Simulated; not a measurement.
**NaFeO2: the g tensor from first principles**

Aim: the g tensor that the resonance of NaFeO2 should show and the anisotropy of its spins, with the hyperfine coupling at the magnetic ion.

Calculated with an electronic-structure code; DFT, PBE+U, plane-wave PAW, PAW set soft_2, collinear spin, scalar-relativistic.

The database entry behind the starting cell differs from later determinations by our own check (an axis about 1.0 % short against later determinations), so it need not match the best structure at ambient conditions.

### Step 1. The starting structure

The structure is trigonal, space group R-3m (No. 166). The conventional cell has a = 3.019 Å, b = 3.019 Å, c = 15.934 Å, α = 90.00°, β = 90.00°, γ = 120.00°. Fe has 6 O at 1.95 Å nearest. Na has 6 O at 2.49 Å nearest. O has 3 Fe at 1.95 Å and 3 Na at 2.49 Å nearest. Farther neighbours and most contacts between anions are not listed.

The structure is an entry of the Crystallography Open Database.

The primitive cell that is run holds one Fe ion, whose images are parallel to it.

### Step 2. The main run

One collinear run gives the spin density, also at the nuclei; a second pass then couples the two spin channels by spin-orbit coupling for several directions of the moment, which gives orbital moments and direction energies. U = 4 eV on Fe is meant to offset the tendency of semilocal functionals to spread the spin.

Input file input.yaml:

```yaml
crystal:
  lattice:
    - [1.5093688722, 0.8714345247, 5.311356463]
    - [-1.5093688722, 0.8714345247, 5.311356463]
    - [0.0, -1.7428690493, 5.311356463]
  atoms:
    - { symbol: Fe, position: [0.5, 0.5, 0.5], spin: 5.0 }
    - { symbol: Na, position: [0.0, 0.0, 0.0] }
    - { symbol: O, position: [0.222, 0.222, 0.222] }
    - { symbol: O, position: [0.778, 0.778, 0.778] }
magnetization:
  spin_polarized: true
kpoints:
  mp_grid: { grid: [7, 7, 7] }
scf:
  lower_state_search: "off"
  occupations: { method: fermi_dirac, width: 0.01 }
hamiltonian:
  xc: pbe
  hubbard: [{ species: Fe, l: d, u_eff: 4 }]
output:
  efg:
    contact_densities: true
    quadrupole_moments_barn: { Na: 0.104, O: -0.02558 }
  forces: true
  eigenstates:
    nscf_kmesh: { grid: [7, 7, 7] }
    top_band: c30
    magnetocrystalline_anisotropy:
      directions:
# [... lines on directions and stored grids left out ...]
```

On the command line:

```bash
$ dft run input.yaml --threads 2 --pin off --max-ram 5120MiB --backend cpu --events-out ev --progress --plain --runs-dir out
```

Numbers of over 12 decimals in the logs are rounded to 6 here.

Log:

```text
basis.fft_grid_basis auto: the FFT boxes are laid along the combinations [[1, -1, 0], [0, 1, 0], [0, -1, 1]] of the cell's own vectors, 3.019, 5.590 and 3.019 Å long. The dense box has 24×40×24 points. Along the cell's own vectors, as sized, it would have 40×40×40, 2.78 times as many. Of the 12 symmetry operations that the crystal satisfies within crystal.symmetry.tolerance (time reversal apart; of a slab, those that [...]
[...]
Engine: dft, aarch64-unknown-linux-gnu
Pseudopotentials: kind: paw
Pseudopotential: Fe, paw, valence charge 16, recommended cutoff 420 eV (normal), Fe.paw
Pseudopotential: Na, paw, valence charge 9, recommended cutoff 420 eV (normal), Na.paw
Pseudopotential: O, paw, valence charge 6, recommended cutoff 420 eV (normal), O.paw
Functional definition: PBE
  parameter kappa = 0.804
  parameter beta = 0.066725
  exchange = pbe_x(kappa = kappa, mu = beta*pi^2/3)
  correlation = pbe_c(beta = beta)
Crystal: 4 atoms, lattice volume = 41.917 Å³
Basis set: ecut = 420 eV, 803 PW (Γ), FFT grids on a1−a2, a2, −a2+a3, exchange–correlation on 48×80×48 points (8 copies of the dense FFT grid, shifted against one another)
Bands: 26, of which v1, the nominal top of the filled ones, is band 19 counted from 1 (18 counted from 0)
Symmetry: 12 space group operations
Space group: R-3m (ITA 166), of the structure as read, at distance tolerance 3.5e-5 Å
Magnetic group: BNS 166.97 (UNI 1327), of the structure as read, at distance tolerance 3.5e-5 Å
k-points: 44 of 343
Non-local potential: Fe, projectors of the file, l = 0: 3, l = 1: 2, l = 2: 3, l = 3: 1
Non-local potential: Na, projectors of the file, l = 0: 3, l = 1: 2, l = 2: 1
Non-local potential: O, projectors of the file, l = 0: 2, l = 1: 2, l = 2: 1
PAW form: soft (Blöchl's): semilocal exchange-correlation on the pseudo side does not see the compensation charge
PAW one-centre angular grid: Fe, 590 points (default); XC on 64 Gauss nodes
PAW one-centre angular grid: Na, 110 points (default); XC on 64 Gauss nodes
PAW one-centre angular grid: O, 110 points (default); XC on 64 Gauss nodes
Initial density: superposition of atomic densities (chi_scale 0.1, normalization cell, long waves kept (reshape's long-wave potential 0.18 eV rms))
Starting moments: Σ|m| = 5 μB on 1 of 4 sites
Initial wavefunctions: pseudopotential atomic-orbital guess
Functional: x = pbe(κ = 0.804, μ = 0.219515), c = pbe(β = 0.066725)
SCF iter   1: F=—  HF=-7099.916041 eV  |F-HF|=—  |Δ(HF+E_count)|=         —  Δρ=4.68e-2 (↑3.80e-2 ↓4.68e-2)  dr2=2.03e0  dr2_m=1.84e-1  M=5.000 μB ∫|m|=5.000 μB  β_m=0.30  ethr=3.10e-3  ⟨swp⟩=5.0  Hψ=8952  notcnv=0
preconditioner: auto → none  [insulator: Δε(μ)=0.878 eV  Ē_g=18.621 eV  σ=0.010 eV  W_gap=1.00  n_scr=16 (ndim 8)  ℏωp=29.8 eV  f_vac=0.000  D(μ)=0.00/eV (n_scr^D=0)  ε∞_Penn≈3.6]
SCF iter   2: F=—  HF=-7099.607885 eV  |F-HF|=—  |Δ(HF+E_count)|=   3.08e-1  Δρ=2.93e-2 (↑2.51e-2 ↓2.93e-2)  dr2=4.93e-1  dr2_m=1.31e-1  M=5.000 μB ∫|m|=5.000 μB  β_m=0.30  ethr=3.10e-3  ⟨swp⟩=2.1  Hψ=4612  notcnv=0  defer=208
SCF iter   3: F=—  HF=-7099.677357 eV  |F-HF|=—  |Δ(HF+E_count)|=   6.95e-2  Δρ=1.98e-2 (↑1.52e-2 ↓1.98e-2)  dr2=5.38e-2  dr2_m=9.55e-2  M=5.000 μB ∫|m|=5.000 μB  β_m=0.30  ethr=1.33e-3  ⟨swp⟩=2.4  Hψ=3783  notcnv=0  defer=208
SCF iter   4: F=—  HF=-7099.781679 eV  |F-HF|=—  |Δ(HF+E_count)|=   1.04e-1  Δρ=1.41e-2 (↑1.21e-2 ↓1.41e-2)  dr2=1.05e-2  dr2_m=6.00e-2  M=5.000 μB ∫|m|=5.000 μB  β_m=0.30  ethr=1.45e-4  ⟨swp⟩=2.4  Hψ=3967  notcnv=0  defer=208
SCF iter   5: F=—  HF=-7099.832660 eV  |F-HF|=—  |Δ(HF+E_count)|=   5.10e-2  Δρ=1.01e-2 (↑9.56e-3 ↓1.01e-2)  dr2=4.30e-4  dr2_m=3.68e-2  M=5.000 μB ∫|m|=5.000 μB  β_m=0.30  ethr=2.83e-5  ⟨swp⟩=2.3  Hψ=4006  notcnv=0  defer=208
SCF iter   6: F=—  HF=-7099.856785 eV  |F-HF|=—  |Δ(HF+E_count)|=   2.41e-2  Δρ=8.19e-3 (↑7.51e-3 ↓8.19e-3)  dr2=4.35e-4  dr2_m=2.36e-2  M=5.000 μB ∫|m|=5.000 μB  β_m=0.30  ethr=1.16e-6  ⟨swp⟩=2.0  Hψ=4288  notcnv=0  defer=208
SCF iter   7: F=—  HF=-7099.870188 eV  |F-HF|=—  |Δ(HF+E_count)|=   1.34e-2  Δρ=6.61e-3 (↑6.61e-3 ↓5.20e-3)  dr2=9.24e-4  dr2_m=1.33e-2  M=5.000 μB ∫|m|=5.000 μB  β_m=0.30  ethr=1.16e-6  ⟨swp⟩=2.3  Hψ=4265  notcnv=0  defer=208
Mixer restart at iter 7: flushing history
spin-set hold released at iteration 7 (site moments contracting): the magnetisation degrees of freedom join the quasi-Newton model from the next iteration; the mixer history was flushed
SCF iter   8: F=—  HF=-7099.877325 eV  |F-HF|=—  |Δ(HF+E_count)|=   7.14e-3  Δρ=5.64e-3 (↑4.49e-3 ↓5.64e-3)  dr2=6.73e-4  dr2_m=9.82e-3  M=5.000 μB ∫|m|=5.000 μB  β_m=0.65  ethr=1.16e-6  ⟨swp⟩=2.2  Hψ=3762  notcnv=0  defer=208
SCF iter   9: F=—  HF=-7099.890500 eV  |F-HF|=—  |Δ(HF+E_count)|=   1.32e-2  Δρ=4.32e-3 (↑4.32e-3 ↓3.02e-3)  dr2=1.79e-2  dr2_m=4.14e-4  M=5.000 μB ∫|m|=5.000 μB  β_m=0.54  ethr=1.16e-6  ⟨swp⟩=3.0  Hψ=5175  notcnv=0  defer=208
SCF iter  10: F=—  HF=-7099.887362 eV  |F-HF|=—  |Δ(HF+E_count)|=   3.14e-3  Δρ=7.05e-4 (↑2.33e-4 ↓7.05e-4)  dr2=1.16e-4  dr2_m=7.53e-5  M=5.000 μB ∫|m|=5.001 μB  β_m=0.69  ethr=1.16e-6  ⟨swp⟩=3.0  Hψ=5140  notcnv=0  defer=209
SCF iter  11: F=—  HF=-7099.887435 eV  |F-HF|=—  |Δ(HF+E_count)|=   7.25e-5  Δρ=3.04e-4 (↑3.04e-4 ↓1.78e-4)  dr2=9.05e-5  dr2_m=6.03e-6  M=5.000 μB ∫|m|=5.001 μB  β_m=0.57  ethr=3.14e-7  ⟨swp⟩=2.1  Hψ=3435  notcnv=0  defer=209
SCF iter  12: F=—  HF=-7099.887409 eV  |F-HF|=—  |Δ(HF+E_count)|=   2.63e-5  Δρ=3.94e-5 (↑2.74e-5 ↓3.94e-5)  dr2=7.19e-8  dr2_m=4.09e-7  M=5.000 μB ∫|m|=5.001 μB  β_m=0.68  ethr=2.70e-10  ⟨swp⟩=12.6  Hψ=17254  notcnv=0
SCF iter  13: F=-7099.887409 eV  HF=-7099.887409 eV  |F-HF|=3.91e-8  |Δ(HF+E_count)|=   3.03e-7  Δρ=1.50e-5 (↑1.50e-5 ↓1.24e-5)  dr2=5.47e-9  dr2_m=7.02e-8  M=5.000 μB ∫|m|=5.001 μB  ethr=1.94e-10  ⟨swp⟩=8.1  Hψ=12882  notcnv=0
SCF 1 converged in 13 iterations: F = -7099.887409 eV  dr2 = 5.47e-9
  greatest PAW one-centre occupation: 1.003 electrons in one spin orbital (limit 2), on the Fe atom at site 0 (counted from 0), in its partial waves of l = 1
NSCF: frozen V_eff on 44 k-points
Magnetocrystalline anisotropy: 0 of 44 k-points coupled
Magnetocrystalline anisotropy: 44 of 44 k-points coupled
SCF converged after 13 iterations
Magnetization: 5.0000 μB (21.0000 up, 16.0000 down)
Absolute magnetization: 5.0007 μB (∫|ρ↑−ρ↓|, with the PAW one-centre terms)
Spin contamination: 0.0037 ħ² per cell (⟨S²⟩ above its minimum at these occupations)
Per-site moments (μB) at R_I (Å): [(3.883332, 0.805692), (0.010106, 1.025844), (0.304901, 0.805692), (0.304901, 0.805692)]
Free energy (F): -7099.887409 eV
Harris-Foulkes:  -7099.887409 eV  (|F-HF|=3.91e-8)
Internal energy: -7099.887409 eV  (E = F + TS)
E sigma→0 (E₀):  -7099.887409 eV
Fermi energy:    10.761627 eV
[...]
--- Forces (eV/Å), atoms counted from 1 ---
  atom   1  Fe     0.00000000    -0.00000000    -0.00000000
  atom   2  Na     0.00000000     0.00000000    -0.00000000
  atom   3  O      0.00000000     0.00000000     4.12423156
  atom   4  O      0.00000000    -0.00000000    -4.12423156
  max |Σ_I F_I| component: 0.00e0 eV/Å
--- PAW observables at the nuclei: V_zz in 10²¹ V/m², potentials from the cell's mean, atoms counted from 1 ---
  atom   1  Fe V_zz =    +6.948776   η = 0.0000   by run symmetry: allowed
            electrostatic potential = -3202.609696 V   contact ρ = 100572.840016 e/Å³   contact ρ_s (e/Å³): all electrons -2.995576, valence +7.269679
  atom   2  Na V_zz =    -1.479682   η = 0.0000   by run symmetry: allowed   C_q = -3.7210 MHz
            electrostatic potential = -981.418351 V   contact ρ = 5904.905030 e/Å³   contact ρ_s (e/Å³): all electrons +0.252102, valence +0.245628
  atom   3  O  V_zz =    -1.267121   η = 0.0000   by run symmetry: allowed   C_q = +0.7837 MHz
            electrostatic potential = -624.782054 V   contact ρ = 2156.812461 e/Å³   contact ρ_s (e/Å³): all electrons +2.162258, valence +2.600786
  atom   4  O  V_zz =    -1.267121   η = 0.0000   by run symmetry: allowed   C_q = +0.7837 MHz
            electrostatic potential = -624.782054 V   contact ρ = 2156.812461 e/Å³   contact ρ_s (e/Å³): all electrons +2.162258, valence +2.600786
--- Band table (eV; the first three rows and the last of 88) ---
[...]
Occupation matrices written to <dir>
```

The job ended after 68 s (2 threads of Arm Neoverse N1, shared host; peak memory 0.46 GiB).

The cell carries 5.00 μB, S = 5/2 on each ion. Fe (atom 1) has 6 O at 1.95 Å round it and 3.88 μB in its sphere.

Energies and orbital moments by direction:

| direction | energy (meV) | orbital moment (μB) | on atom 1 (μB) |
| --- | --- | --- | --- |
| [1 0 0] | 0.0000 | 0.0227 | 0.0200 |
| [0 1 0] | 0.0000 | 0.0227 | 0.0200 |
| [0 0 1] | 0.2795 | 0.0183 | 0.0161 |
| [1 1 0] | 0.0000 | 0.0227 | 0.0200 |
| [1 0 1] | 0.1744 | 0.0205 | 0.0181 |
| [0 1 1] | 0.1437 | 0.0205 | 0.0181 |
| [1 1 1] | 0.1512 | 0.0212 | 0.0187 |

With g(n) = 2.0023 + L(n)/S, L and S summed over the cell's ions (S = 5/2), fitted to a symmetric tensor and averaged over the point group, the principal values are:

| g | axis x | axis y | axis z |
| --- | --- | --- | --- |
| 2.0097 | 0.00 | 0.00 | 1.00 |
| 2.0114 | 0.00 | 1.00 | 0.00 |
| 2.0114 | 1.00 | 0.00 | 0.00 |

The direction energies per ion, fitted to a tensor and divided by S(S − 1/2), give D = +0.451 cm⁻¹ (+13.5 GHz).

Isotropic hyperfine couplings from the spin density at the nuclei:

| atom | nucleus | atoms with this value | A_iso (MHz) |
| --- | --- | --- | --- |
| 3 | ¹⁷O | 2 | -38.8 |
| 1 | ⁵⁷Fe | 1 | -12.8 |
| 2 | ²³Na | 1 | 8.8 |

The ion's own value rests on core polarisation and comes out too small in this program at this level.

### Step 3. Levels and settings side by side

No level is known beforehand to be right for these quantities, so the functional, U, numerical settings and the datasets are varied. All functionals run on PAW datasets made for PBE. Also left out: PBE, where the gap closes (under 0.06 eV), so that a single-ion reading fails.

Times are on 2 threads of Arm Neoverse N1, shared host.

| run | mesh | time | moment (μB) | g₁ | g₂ | g₃ | D (MHz) | A_iso ⁵⁷Fe (MHz) | A_iso ¹⁷O (MHz) |
| --- | --- | --- | --- | --- | --- | --- | --- | --- | --- |
| PBE+U Fe 4 eV | 7×7×7 | 68 s | 5.00 | 2.0097 | 2.0114 | 2.0114 | 13518 | -12.8 | -38.8 |
| PBE+U Fe 5.5 eV | 7×7×7 | 67 s | 5.00 | 2.0091 | 2.0095 | 2.0095 | 10907 | -13.2 | -37.5 |
| PBE+U Fe 4 eV, cutoff 350 eV | 7×7×7 | 66 s | 5.00 | 2.0096 | 2.0113 | 2.0113 | 13396 | -12.8 | -38.7 |
| PBEsol+U Fe 4 eV | 7×7×7 | 67 s | 5.00 | 2.0097 | 2.0109 | 2.0109 | 14307 | -13.6 | -37.7 |
| PBE+U Fe 4 eV, JTH datasets | 7×7×7 | 75 s | 5.00 | 2.0093 | 2.0108 | 2.0108 | 13462 | -12.1 | -38.8 |

### Step 4. What goes wrong with a bad setting

One setting is now spoilt on purpose, to see whether the program objects and how far the results move.

input.yaml: that of step 2 with these lines changed.

```diff
@@ -19,3 +19,3 @@
   xc: pbe
-  hubbard: [{ species: Fe, l: d, u_eff: 4 }]
+  hubbard: [{ species: Fe, l: d, u_eff: 12 }]
 output:
```

Log:

```text
[...]
Crystal: 4 atoms, lattice volume = 41.917 Å³
Basis set: ecut = 420 eV, 803 PW (Γ), FFT grids on a1−a3, a2−a3, a3, exchange–correlation on 48×48×80 points (8 copies of the dense FFT grid, shifted against one another)
Bands: 26, of which v1, the nominal top of the filled ones, is band 19 counted from 1 (18 counted from 0)
[... 1 set-up line as in the run before ...]
[...]
k-points: 44 of 343
[...]
Starting moments: Σ|m| = 5 μB on 1 of 4 sites
[...]
SCF iter   1: F=—  HF=-7097.822778 eV  |F-HF|=—  |Δ(HF+E_count)|=         —  Δρ=4.32e-2 (↑3.79e-2 ↓4.32e-2)  dr2=3.08e0  dr2_m=8.29e-2  M=5.000 μB ∫|m|=5.000 μB  β_m=1.00  ethr=3.10e-3  ⟨swp⟩=5.1  Hψ=8965  notcnv=0
[...]
Per-site moments (μB) at R_I (Å): [(4.090307, 0.805692), (0.0079485, 1.025844), (0.194192, 0.805692), (0.194192, 0.805692)]
Free energy (F): -7097.552789 eV
[...]
Internal energy: -7097.552789 eV  (E = F + TS)
E sigma→0 (E₀):  -7097.552789 eV
Fermi energy:    11.118245 eV
[...]
--- Forces (eV/Å), atoms counted from 1 ---
  atom   1  Fe     0.00000000     0.00000000    -0.00000000
  atom   2  Na     0.00000000     0.00000000     0.00000000
  atom   3  O     -0.00000000     0.00000000     4.39003005
  atom   4  O     -0.00000000    -0.00000000    -4.39003005
  max |Σ_I F_I| component: 2.66e-15 eV/Å
[...]
atom   1  Fe V_zz =    +7.434678   η = 0.0000   by run symmetry: allowed
[...]
atom   3  O  V_zz =    -1.814053   η = 0.0000   by run symmetry: allowed   C_q = +1.1220 MHz
[...]
atom   4  O  V_zz =    -1.814053   η = 0.0000   by run symmetry: allowed   C_q = +1.1220 MHz
[...]
--- Band table (eV; the first three rows and the last of 88) ---
[...]
Occupation matrices written to <dir>
[key lines of the parts left out:]
SCF converged after 16 iterations
Magnetization: 5.0000 μB (21.0000 up, 16.0000 down)
```

It took 67 s on 2 threads; peak memory 0.43 GiB; 2.2 min of CPU time.

The run ends without an error, and it is unsound (U far beyond the range for this shell): g averages 2.0063 against 2.0108 and A_iso on Fe (atom 1) is -14.0 MHz against -12.8. The fix: keep U in the range that such shells show, a few eV.

### Step 5. What came out

```
spin                : S = 5/2 on Fe (as for Fe³⁺ high-spin d⁵), 6 O at 1.95 Å
g                   : ⊥ 2.0114, ∥ 2.0097
D                   : +0.451 cm⁻¹ (+13.5 GHz)
A_iso on O, atom 3  : -38.8 MHz (¹⁷O)
A_iso on Fe, atom 1 : -12.8 MHz (⁵⁷Fe)
A_iso on Na, atom 2 : 8.8 MHz (²³Na)
```

**Reading.** As a paramagnet of local spins, NaFeO2 has S = 5/2 on each ion and g = ⊥ 2.0114, ∥ 2.0097, with D = +0.451 cm⁻¹ (+13.5 GHz) (PBE+U Fe 4 eV); the run puts the contact coupling on Fe at -13 MHz. The shift from the free-electron value is small, as for a half-filled shell without orbital momentum. D > 0: the spin prefers the plane across the main axis. The mean g shift is +0.009 at U = 4 eV and +0.007 at U = 5.5 eV. The run with cutoff 350 eV moves g by 0.0001. Over the levels the principal g values move by up to 0.0019. Other datasets (JTH, at their own cutoff of 1440 eV) move it by 0.0006. Over the levels whose D holds up it spans +0.364 cm⁻¹ (+10.9 GHz) to +0.477 cm⁻¹ (+14.3 GHz). Forces of up to 4.1 eV/Å remain on the given positions, so the site's shape, and with it g and the couplings, may be off. Orbital moments are counted in the atomic spheres alone. The contact coupling of a d ion comes from core polarisation, which the runs underestimate, at times by more than half, by the functional and perhaps by the program's treatment of the core; the orbital part of the hyperfine coupling isn't included. The parallel pattern is a device, not a claim about the crystal's order. In it the couplings also hold the fields sent by neighbouring ions, which cancel in part in other patterns, so they aren't those of a dilute ion. In a concentrated magnet the direction energies also hold anisotropic exchange.

[Logs are printed without paths, hosts, clocks, repeated set-up lines and the standing remarks that a program may print on its own settings, such as how far it seeks lower states.]

[Hosts, paths, dates, database ids (printed as entryN), source tags and the programs' standing remarks are cut or masked in the printed files.]

[A later check with an all-electron program, on Mn²⁺ in one crystal, gave about the same coupling, so for Mn the shortfall against experiment is probably not the program's treatment of the core; other ions were not checked so.]
